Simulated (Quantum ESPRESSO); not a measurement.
**Ti K ELNES/XANES of CaTiO3 (perovskite at 1598 K, I4/mcm) from DFT**

What does one-electron theory with a core hole give for the Ti K edge of CaTiO3 (perovskite at 1598 K, I4/mcm)?

Program: Quantum ESPRESSO 7.5. Level of theory: X-ray absorption near-edge structure, plane-wave PAW PBEsol, one-electron final states by a Lanczos continued fraction. Results are calculated unless marked as measured.

### 1. Starting point

It takes space group I4/mcm (No. 140, tetragonal). The conventional cell has a = 5.498 Å, b = 5.498 Å, c = 7.783 Å, α = 90.00°, β = 90.00°, γ = 90.00°. Nearest to Ti lie 6 O at 1.95 Å. Ca has 12 O at 2.63 to 2.87 Å nearest. O has 2 Ti at 1.95 Å and 4 Ca at 2.63 to 2.87 Å nearest. Nearest to O lie 2 Ti at 1.95 Å and 4 Ca at 2.75 Å. Farther neighbours and most contacts between anions are not listed.

### 2. The field without a hole

The ground state comes first: it tells whether the system has a gap, which decides how the excited electron is treated.

The input, scf.in:

```
&control
   calculation='scf', prefix='x', pseudo_dir='../pp', outdir='tmp', tprnfor=.true.
/
&system
   ibrav=0, nat=10, ntyp=4, nbnd=39
   ecutwfc=47, ecutrho=360
   occupations='smearing', smearing='mv', degauss=0.015
/
&electrons
   conv_thr=1.0e-07, electron_maxstep=120
   mixing_beta=0.5
/
ATOMIC_SPECIES
Ti3 1.0 Ti.pbesol-nx-kjpaw.UPF
Ti 1.0 Ti.pbesol-nx-kjpaw.UPF
Ca 1.0 Ca.pbesol-spn-kjpaw.UPF
O 1.0 O.pbesol-n-kjpaw.UPF
CELL_PARAMETERS angstrom
  -2.74920000 2.74920000 3.89140000
  2.74920000 -2.74920000 3.89140000
  2.74920000 2.74920000 -3.89140000
ATOMIC_POSITIONS crystal
Ti3  0.50000000 0.50000000 0.00000000
Ti   0.00000000 0.00000000 0.00000000
Ca   0.25000000 0.75000000 0.50000000
Ca   0.75000000 0.25000000 0.50000000
O    0.77160000 0.72840000 0.50000000
O    0.27160000 0.77160000 0.04320000
O    0.22840000 0.27160000 0.50000000
O    0.72840000 0.22840000 0.95680000
O    0.75000000 0.75000000 0.00000000
O    0.25000000 0.25000000 0.00000000
K_POINTS automatic
7 7 7 0 0 0
```

The input, Ti.pbesol-nx-kjpaw.ld1.in:

```
&input
   title='Ti', zed=22., rel=1, iswitch=3, dft='PBESOL',
   config='[Ar] 4s2 4p0 3d2'
/
&inputp
   file_pseudopw='Ti.pbesol-nx-kjpaw.UPF', author='',
   lpaw=.true.,
   pseudotype=3,
   lloc=-1,
   rcloc=2.55,
   which_augfun='PSQ',
   rmatch_augfun_nc=.true.,
   nlcc=.true.,
   new_core_ps=.true.,
   rcore=1.3,
   tm=.true.,
   lgipaw_reconstruction=.true., use_paw_as_gipaw=.true.
/
6
4S  1  0  2.00  0.00  2.00  2.75  0.0
4S  1  0  0.00  3.00  2.00  2.75  0.0
4P  2  1  0.00  0.00  2.00  2.75  0.0
4P  2  1  0.00  3.00  2.00  2.75  0.0
3D  3  2  2.00  0.00  1.20  2.30  0.0
3D  3  2  0.00  0.30  1.20  2.30  0.0
```

The input, Ca.pbesol-spn-kjpaw.ld1.in:

```
&input
   title='Ca', zed=20., rel=1, iswitch=3, dft='PBESOL',
   config='[Ar] 4s2 4p0 3d-1'
/
&inputp
   file_pseudopw='Ca.pbesol-spn-kjpaw.UPF', author='',
   lpaw=.true.,
   pseudotype=3,
   lloc=-1,
   rcloc=1.5,
   which_augfun='PSQ',
   rmatch_augfun_nc=.true.,
   nlcc=.true.,
   new_core_ps=.true.,
   rcore=1.0,
   tm=.true.,
   lgipaw_reconstruction=.true., use_paw_as_gipaw=.true.
/
6
3S  1  0  2.00  0.00  1.20  1.30  0.0
4S  2  0  2.00  0.00  1.20  1.30  0.0
3P  2  1  6.00  0.00  1.40  1.60  0.0
4P  3  1  0.00  0.00  1.40  1.60  0.0
3D  3  2  0.00  0.05  1.20  1.70  0.0
3D  3  2  0.00  1.00  1.20  1.70  0.0
```

The input, O.pbesol-n-kjpaw.ld1.in:

```
&input
   title='O', zed=8., rel=1, iswitch=3, dft='PBESOL',
   config='[He] 2s2 2p4'
/
&inputp
   file_pseudopw='O.pbesol-n-kjpaw.UPF', author='',
   lpaw=.true.,
   pseudotype=3,
   lloc=-1,
   rcloc=1.1,
   which_augfun='PSQ',
   rmatch_augfun_nc=.true.,
   nlcc=.true.,
   new_core_ps=.true.,
   rcore=0.7,
   tm=.true.,
   lgipaw_reconstruction=.true., use_paw_as_gipaw=.true.
/
4
2S  1  0  2.00  0.00  1.00  1.30  0.0
2S  1  0  0.00  1.00  1.00  1.30  0.0
2P  2  1  4.00  0.00  0.90  1.35  0.0
2P  2  1  0.00  0.05  0.90  1.35  0.0
```

The run is started by

```bash
$ OMP_NUM_THREADS=1 mpirun --oversubscribe --bind-to none -np 4 pw.x -nk 4 -in scf.in > scf.out
```

The program printed:

```text
     [... banner and references ...]
using ibrav=0 with symmetry is DISCOURAGED, use correct ibrav instead

     G-vector sticks info
     --------------------

     Using Slab Decomposition

     bravais-lattice index     =            0
     lattice parameter (alat)  =      10.3951  a.u.
     unit-cell volume          =     793.9171 (a.u.)^3
     number of atoms/cell      =           10
     number of atomic types    =            4
     number of electrons       =        64.00
     number of Kohn-Sham states=           39
     kinetic-energy cutoff     =      47.0000  Ry
     charge density cutoff     =     360.0000  Ry
     scf convergence threshold =      1.0E-07
     mixing beta               =       0.5000
     number of iterations used =            8  plain     mixing
     Exchange-correlation= SLA  PW   PSX  PSC
                           (   1   4  10   8   0   0   0)

     celldm(1)=  10.395073  celldm(2)=   0.000000  celldm(3)=   0.000000
     celldm(4)=   0.000000  celldm(5)=   0.000000  celldm(6)=   0.000000

     crystal axes: (cart. coord. in units of alat)
               a(1) = (  -0.499779   0.499779   0.707420 )
               a(2) = (   0.499779  -0.499779   0.707420 )
               a(3) = (   0.499779   0.499779  -0.707420 )

     reciprocal axes: (cart. coord. in units 2 pi/alat)
               b(1) = ( -0.000000  1.000443  0.706794 )
               b(2) = (  1.000443 -0.000000  0.706794 )
               b(3) = (  1.000443  1.000443  0.000000 )

     PseudoPot. #1 for Ti:     Pseudo is Projector augmented-wave + core cor, Zval =  4.0

     PseudoPot. #2 for Ti:     Pseudo is Projector augmented-wave + core cor, Zval =  4.0

     PseudoPot. #3 for Ca:     Pseudo is Projector augmented-wave + core cor, Zval = 10.0

     ../pp/O.pbesol-n-kjpaw.UPF
     Pseudo is Projector augmented-wave + core cor, Zval =  6.0
     Shape of augmentation charge: PSQ
     Using radial grid of 1095 points,  4 beta functions with:
                l(1) =   0
                l(2) =   0
                l(3) =   1
                l(4) =   1
     Q(r) pseudized with 0 coefficients

     atomic species   valence    mass     pseudopotential
     Ti3               4.00     1.00000     Ti( 1.00)
     Ti                4.00     1.00000     Ti( 1.00)
     Ca               10.00     1.00000     Ca( 1.00)
     O                 6.00     1.00000     O ( 1.00)

      8 Sym. Ops., with inversion, found

   Cartesian axes

     site n.     atom                  positions (alat units)
         1        Ti3    tau(   1) = (   0.0000000   0.0000000   0.7074198  )
         2        Ti     tau(   2) = (   0.0000000   0.0000000   0.0000000  )
         3        Ca     tau(   3) = (   0.4997786   0.0000000   0.3537099  )
         4        Ca     tau(   4) = (   0.0000000   0.4997786   0.3537099  )
         5        O      tau(   5) = (   0.2282989   0.2714797   0.7074198  )
         6        O      tau(   6) = (   0.2714797  -0.2282989   0.7074198  )
         7        O      tau(   7) = (   0.2714797   0.2282989   0.0000000  )
         8        O      tau(   8) = (   0.2282989   0.7280775   0.0000000  )
         9        O      tau(   9) = (   0.0000000   0.0000000   1.0611296  )
        10        O      tau(  10) = (   0.0000000   0.0000000   0.3537099  )

     number of k points=    52  Marzari-Vanderbilt smearing, width (Ry)=  0.0150
                       cart. coord. in units 2pi/alat
        k(    1) = (   0.0000000   0.0000000   0.0000000), wk =   0.0058309
        k(    2) = (   0.1429204   0.1429204   0.0000000), wk =   0.0233236
        k(    3) = (   0.2858409   0.2858409   0.0000000), wk =   0.0233236
        k(    4) = (   0.4287613   0.4287613   0.0000000), wk =   0.0233236
        k(    5) = (   0.1429204  -0.0000000   0.1009706), wk =   0.0466472
[...]
k(   50) = (   0.4287613   0.1429204   0.0000000), wk =   0.0233236
[...]
estimated scf accuracy    <       0.18594483 Ry

     iteration #  4     ecut=    47.00 Ry     beta= 0.50
     Davidson diagonalization with overlap
     ethr =  2.91E-04,  avg # of iterations =  8.2

     total energy              =    -683.24021765 Ry
     estimated scf accuracy    <       0.17327363 Ry

     iteration #  5     ecut=    47.00 Ry     beta= 0.50
     Davidson diagonalization with overlap
     ethr =  2.71E-04,  avg # of iterations =  3.2

     total energy              =    -683.24714622 Ry
     estimated scf accuracy    <       0.01882754 Ry

[...]
c_bands:  1 eigenvalues not converged
     c_bands:  1 eigenvalues not converged
     c_bands:  1 eigenvalues not converged
     c_bands:  1 eigenvalues not converged
     c_bands:  1 eigenvalues not converged
[...]
WARNING: integrated charge=    63.99998144, expected=    64.00000000

[...]
WARNING: integrated charge=    63.99999133, expected=    64.00000000

[...]
WARNING: integrated charge=    63.99999295, expected=    64.00000000

[...]
c_bands:  1 eigenvalues not converged
[...]
WARNING: integrated charge=    63.99999156, expected=    64.00000000

[...]
WARNING: integrated charge=    63.99999177, expected=    64.00000000

[...]
WARNING: integrated charge=    64.00000982, expected=    64.00000000

[...]
c_bands:  1 eigenvalues not converged
[...]
c_bands:  3 eigenvalues not converged
[...]
total energy              =    -683.26907886 Ry
[...]
iteration # 22     ecut=    47.00 Ry     beta= 0.50
     Davidson diagonalization with overlap
     ethr =  1.76E-09,  avg # of iterations =  2.0

     total energy              =    -683.26907876 Ry
     estimated scf accuracy    <       0.00000079 Ry

     iteration # 23     ecut=    47.00 Ry     beta= 0.50
     Davidson diagonalization with overlap
     ethr =  1.24E-09,  avg # of iterations =  2.1

     total energy              =    -683.26907880 Ry
     estimated scf accuracy    <       0.00000018 Ry

     iteration # 24     ecut=    47.00 Ry     beta= 0.50
     Davidson diagonalization with overlap
     ethr =  2.78E-10,  avg # of iterations =  5.9

     End of self-consistent calculation

          k = 0.0000 0.0000 0.0000 (  4285 PWs)   bands (ev):

   -31.6504 -31.6325 -12.7731 -12.7731 -12.7729 -12.7005 -12.7005 -12.6798
   -10.1093  -9.0210  -8.9770  -8.7581  -8.7262  -8.7262   2.6974   3.0404
     3.0404   3.0554   3.1111   3.1315   4.2671   4.2774   4.2774   6.2117
     6.2521   6.2521   6.9670   6.9804   6.9804   7.2091   7.3320   7.3320
     9.1691   9.1691   9.1747  11.3780  11.6683  11.7162  11.7166

     [... bands of 51 further k-points ...]

     the Fermi energy is     8.3157 ev

!    total energy              =    -683.26907885 Ry
     total all-electron energy =     -7031.205669 Ry
     estimated scf accuracy    <       0.00000002 Ry
     smearing contrib. (-TS)   =       0.00000000 Ry
     internal energy E=F+TS    =    -683.26907885 Ry

     The total energy is F=E-TS. E is the sum of the following terms:
     one-electron contribution =     -67.25129442 Ry
     hartree contribution      =      74.42386059 Ry
     xc contribution           =    -108.76311501 Ry
     ewald contribution        =    -285.45003351 Ry
     one-center paw contrib.   =    -296.22849650 Ry

     convergence has been achieved in  24 iterations

     Forces acting on atoms (cartesian axes, Ry/au):

     atom    1 type  1   force =    -0.00000000    0.00000000   -0.00000000
     atom    2 type  2   force =    -0.00000000    0.00000000    0.00000000
     atom    3 type  3   force =    -0.00000000   -0.00000000    0.00000000
     atom    4 type  3   force =     0.00000000   -0.00000000   -0.00000000
     atom    5 type  4   force =    -0.00965036    0.00964768    0.00000000
     atom    6 type  4   force =     0.00964768    0.00965036    0.00000000
     atom    7 type  4   force =     0.00965036   -0.00964768   -0.00000000
     atom    8 type  4   force =    -0.00964768   -0.00965036   -0.00000000
     atom    9 type  4   force =    -0.00000000   -0.00000000   -0.00000118
     atom   10 type  4   force =     0.00000000    0.00000000    0.00000118

     Total force =     0.027292     Total SCF correction =     0.000045

     XML data file, charge density, pseudopotentials, collected wavefunctions

=------------------------------------------------------------------------------=
   JOB DONE.
=------------------------------------------------------------------------------=
```

Run time: 3 min. Hardware: 4 MPI ranks of Arm Neoverse V1, shared host; peak memory 0.23 GiB; 12 min of CPU time.

Absorbing atoms carry a label of their own (element plus a letter or digit), as the spectrum program needs them as separate species.

The mesh shows a gap of 1.83 eV, so the hole is first treated in a charged cell, without the excited electron.

### 3. Spectrum without a core hole, Ti atom 1

This cheap baseline ignores the attraction of the hole: it shows the absorber's empty states as they are in the ground state.

The absorber has 6 O at 1.95 Å (octahedral, site symmetry 4/m).

The input, xspectra.in:

```
&input_xspectra
   calculation='xanes_dipole', edge='K'
   prefix='x', outdir='tmp', xiabs=1, xe0=8.252
   xonly_plot=.false., x_save_file='xanes.sav'
   xniter=3000, xcheck_conv=20, xerror=0.005
   xcoordcrys=.false., xepsilon(1)=1, xepsilon(2)=0, xepsilon(3)=0
/
&plot
   xnepoint=413, xemin=-10, xemax=45, terminator=.true., cut_occ_states=.true.
   xgamma=0.4
/
&pseudos
   filecore='../Ti.wfc'
/
&cut_occ
   cut_desmooth=0.1, cut_stepl=0.05, cut_stepu=0.05, cut_ierror=1e-5
/
5 5 5 0 0 0
```

The run is started by

```bash
$ OMP_NUM_THREADS=1 mpirun --oversubscribe --bind-to none -np 4 xspectra.x -nk 4 -in xspectra.in > xspectra.out
```

The program printed:

```text
     [... banner and references ...]
Reading input_file

     calculation: xanes_dipole

     xepsilon  [cartesian coordinates]:   1.000000   0.000000   0.000000

     xonly_plot: FALSE
        => complete calculation: Lanczos + spectrum plot

     filecore (core-wavefunction file): ../Ti.wfc

     main plot parameters:
        cut_occ_states: TRUE
        gamma_mode:  constant
        -> using xgamma [eV]:  0.40
        xemin [eV]: -10.00
        xemax [eV]:  45.00
        xnepoint:  413
        xe0 [eV]:   8.252000 (energy zero read in input file)

[...]
Results of STEP 1 successfully written in x_save_file
     x_save_file name:
     ->  xanes.sav
     x_save_file version:  2

     ... End STEP 1 ...

     ... Begin STEP 2 ...

     The spectrum is calculated using the following parameters:
        xe0 [eV]:    8.2520
        the occupied states are elimintate from the spectrum
        xemin [eV]: -10.00
        xemax [eV]:  45.00
        xnepoint:  413
        constant broadening parameter [eV]:    0.400
        Core level energy [eV]:  -4966.
         (from electron binding energy of neutral atoms in X-ray data booklet)

     Cross-section successfully written in xanes.dat

     ... End STEP 2 ...

                                END JOB XSpectra
```

The job ended after 2.8 min (4 MPI ranks; peak memory 0.15 GiB).

The Ti K spectrum, Ti atom 1, no core hole (energy from the lowest empty level; intensity scaled to a mean of 1 over the first 20 eV; the points at xe0, where the cut of filled states can leave a spike, are interpolated; polarised curves are means over the symmetry-equivalent atoms):

```csv
E (eV),isotropic,ε ⊥ c,ε ∥ c
-2.0,0.02,0.02,0.02
-1.4,0.03,0.03,0.02
-0.8,0.03,0.03,0.03
-0.2,0.03,0.03,0.03
0.4,0.04,0.04,0.04
1.0,0.06,0.06,0.05
1.6,0.09,0.10,0.08
2.2,0.11,0.12,0.11
2.8,0.19,0.18,0.19
3.4,0.28,0.27,0.28
4.0,0.43,0.43,0.44
4.6,0.39,0.39,0.40
5.2,0.40,0.40,0.41
5.8,0.28,0.28,0.28
6.4,0.19,0.19,0.20
7.0,0.13,0.13,0.13
7.6,0.13,0.13,0.13
8.2,0.14,0.14,0.14
8.8,0.19,0.20,0.19
9.4,0.29,0.29,0.28
10.0,0.34,0.35,0.32
10.6,0.34,0.35,0.32
11.2,0.36,0.36,0.34
11.8,0.44,0.44,0.43
12.4,0.67,0.67,0.65
13.0,1.27,1.28,1.25
13.6,3.39,3.34,3.47
14.2,4.12,4.14,4.09
14.8,3.96,3.99,3.92
15.4,2.90,2.91,2.87
16.0,2.19,2.21,2.17
16.6,2.10,2.08,2.15
17.2,1.88,1.96,1.71
17.8,1.72,1.76,1.65
18.4,1.55,1.55,1.54
19.0,1.13,1.17,1.04
19.6,1.36,1.47,1.14
20.2,2.02,2.21,1.64
20.8,2.76,3.05,2.18
21.4,3.35,3.49,3.07
22.0,3.89,3.42,4.82
22.6,4.63,3.85,6.18
23.2,4.36,4.14,4.81
23.8,4.16,4.34,3.79
24.4,3.14,3.45,2.51
25.0,2.58,2.66,2.44
25.6,2.76,2.79,2.71
26.2,2.28,2.32,2.21
26.8,2.02,1.98,2.08
27.4,1.87,1.83,1.97
28.0,2.24,2.23,2.27
28.6,2.43,2.43,2.45
29.2,2.67,2.77,2.49
29.8,3.40,3.55,3.09
30.4,3.86,3.90,3.77
31.0,3.05,3.05,3.05
31.6,2.29,2.25,2.38
```

Main maxima below 30 eV (height): 4.2 eV (0.44), 13.9 eV (4.29), 22.7 eV (4.66) and 25.7 eV (2.79). A K edge sees empty p states. The first eV above the zero hold little dipole weight, as the lowest empty bands are of d character; the main edge, of 4p character, rises through 0.6 near 12 eV above the zero.

### 4. Another broadening

The final state's lifetime shortens with energy, so measured features broaden above the edge; the saved Lanczos coefficients are redrawn with a width that grows.

The input, xspectra_plot.in:

```
&input_xspectra
   calculation='xanes_dipole', edge='K'
   prefix='x', outdir='tmp', xiabs=1, xe0=8.252
   xonly_plot=.true., x_save_file='xanes.sav'
   xniter=3000, xcheck_conv=20, xerror=0.005
   xcoordcrys=.false., xepsilon(1)=1, xepsilon(2)=0, xepsilon(3)=0
/
&plot
   xnepoint=413, xemin=-10, xemax=45, terminator=.true., cut_occ_states=.true.
   gamma_mode='variable', gamma_energy(1)=4, gamma_energy(2)=25, gamma_value(1)=0.47, gamma_value(2)=4
/
&pseudos
   filecore='../Ti.wfc'
/
&cut_occ
   cut_desmooth=0.1, cut_stepl=0.05, cut_stepu=0.05, cut_ierror=1e-5
/
5 5 5 0 0 0
```

The run is started by

```bash
$ OMP_NUM_THREADS=1 xspectra.x -in xspectra_plot.in > xspectra_plot.out
```

The program printed:

```text
     [... banner and references ...]
Reading input_file
     -------------------------------------------------------------------------

     calculation: xanes_dipole

     xonly_plot: TRUE
        => only the spectrum plot

     main plot parameters:
        cut_occ_states: TRUE
        gamma_mode:  variable
        -> first, constant up to point ( 4.00, 0.47) [eV]
        -> then, linear up to point (25.00, 4.00) [eV]
        -> finally, constant up to xemax
        xemin [eV]: -10.00
        xemax [eV]:  45.00
        xnepoint:  413
[...]
xemin [eV]: -10.00
        xemax [eV]:  45.00
        xnepoint:  413
        energy-dependent broadening parameter:
         -> first, constant up to point ( 4.00, 0.47) [eV]
         -> then, linear up to point (25.00, 4.00) [eV]
         -> finally, constant up to xemax
        Core level energy [eV]:  -4966.
         (from electron binding energy of neutral atoms in X-ray data booklet)

     Cross-section successfully written in xanes.dat

     -------------------------------------------------------------------------
                                END JOB XSpectra
     -------------------------------------------------------------------------
[key lines of the parts left out:]
Fermi level [eV]:   7.3350
```

The job ended after 4.1 s (1 MPI rank; peak memory 0.05 GiB).

With a Lorentzian half width 0.47 eV up to 4 eV, rising linearly to 4 eV at 25 eV (counted from xe0, 0.9 eV below the zero used here), the maxima are 4.2 eV (0.40), 14.8 eV (2.13) and 23.0 eV (2.51).

### 5. Reference energy of the cell

The photon energy needs a difference of total energies, so the cell and mesh of the coming hole run are first run without a hole.

The input, scf.in:

```
&control
   calculation='scf', prefix='x', pseudo_dir='../pp', outdir='tmp', tprnfor=.true.
/
&system
   ibrav=0, nat=10, ntyp=3, nbnd=36
   ecutwfc=47, ecutrho=360
   occupations='fixed'
/
&electrons
   conv_thr=1.0e-07, electron_maxstep=120
   mixing_beta=0.5
/
ATOMIC_SPECIES
Ti 1.0 Ti.pbesol-nx-kjpaw.UPF
Ca 1.0 Ca.pbesol-spn-kjpaw.UPF
O 1.0 O.pbesol-n-kjpaw.UPF
CELL_PARAMETERS angstrom
  -5.49840000 0.00000000 0.00000000
  0.00000000 5.49840000 0.00000000
  2.74920000 -2.74920000 -3.89140000
ATOMIC_POSITIONS crystal
Ti   0.50000000 0.50000000 0.00000000
Ti   0.00000000 0.00000000 0.00000000
Ca   0.25000000 0.75000000 0.50000000
Ca   0.75000000 0.25000000 0.50000000
O    0.27160000 0.77160000 0.00000000
O    0.22840000 0.27160000 0.00000000
O    0.72840000 0.22840000 0.00000000
O    0.77160000 0.72840000 0.00000000
O    0.25000000 0.25000000 0.50000000
O    0.75000000 0.75000000 0.50000000
K_POINTS automatic
5 5 5 0 0 0
```

The run is started by

```bash
$ OMP_NUM_THREADS=1 mpirun --oversubscribe --bind-to none -np 4 pw.x -nk 4 -in scf.in > scf.out
```

The program printed:

```text
     [... banner and references ...]
[banner, memory and clock lines left out]
using ibrav=0 with symmetry is DISCOURAGED, use correct ibrav instead

     G-vector sticks info

     bravais-lattice index     =            0
     lattice parameter (alat)  =      10.3905  a.u.
     unit-cell volume          =     793.9171 (a.u.)^3
     number of atoms/cell      =           10
     number of atomic types    =            3
     number of electrons       =        64.00
[...]
Forces acting on atoms (cartesian axes, Ry/au):

     atom    1 type  1   force =     0.00000000    0.00000000   -0.00000000
     atom    2 type  1   force =     0.00000000    0.00000000    0.00000000
     atom    3 type  2   force =     0.00000000    0.00000000   -0.00000000
[...]
atom    9 type  3   force =     0.00000000    0.00000000    0.00000000
     atom   10 type  3   force =     0.00000000    0.00000000   -0.00000000

     Total force =     0.027327     Total SCF correction =     0.000014

     XML data file, charge density, pseudopotentials, collected wavefunctions
[key lines of the parts left out:]
!    total energy              =    -683.26903301 Ry
convergence has been achieved in  27 iterations
```

Wall time 96 s (4 MPI ranks); peak memory 0.2 GiB.

Reference energy: -95664.426 eV with the cores included.

(Part 1 of 4 ends here.)

[Banner, clock and machine lines of the logs are left out without a mark of their own.]

[Logs are printed without paths, hosts, clocks, repeated set-up lines and the standing remarks that a program may print on its own settings, such as how far it seeks lower states.]

[Hosts, paths, dates, database ids (printed as entryN), source tags and the programs' standing remarks are cut or masked in the printed files.]

[Lists of maxima count a maximum above −3 eV only where it reaches 4 % of the highest in the window and stands out from its surroundings by 2 % of it (1.5 % where it reaches 55 %); shoulders and weaker maxima are passed over, and of the rest the first, up to two pre-edge ones and the few strongest are named.]
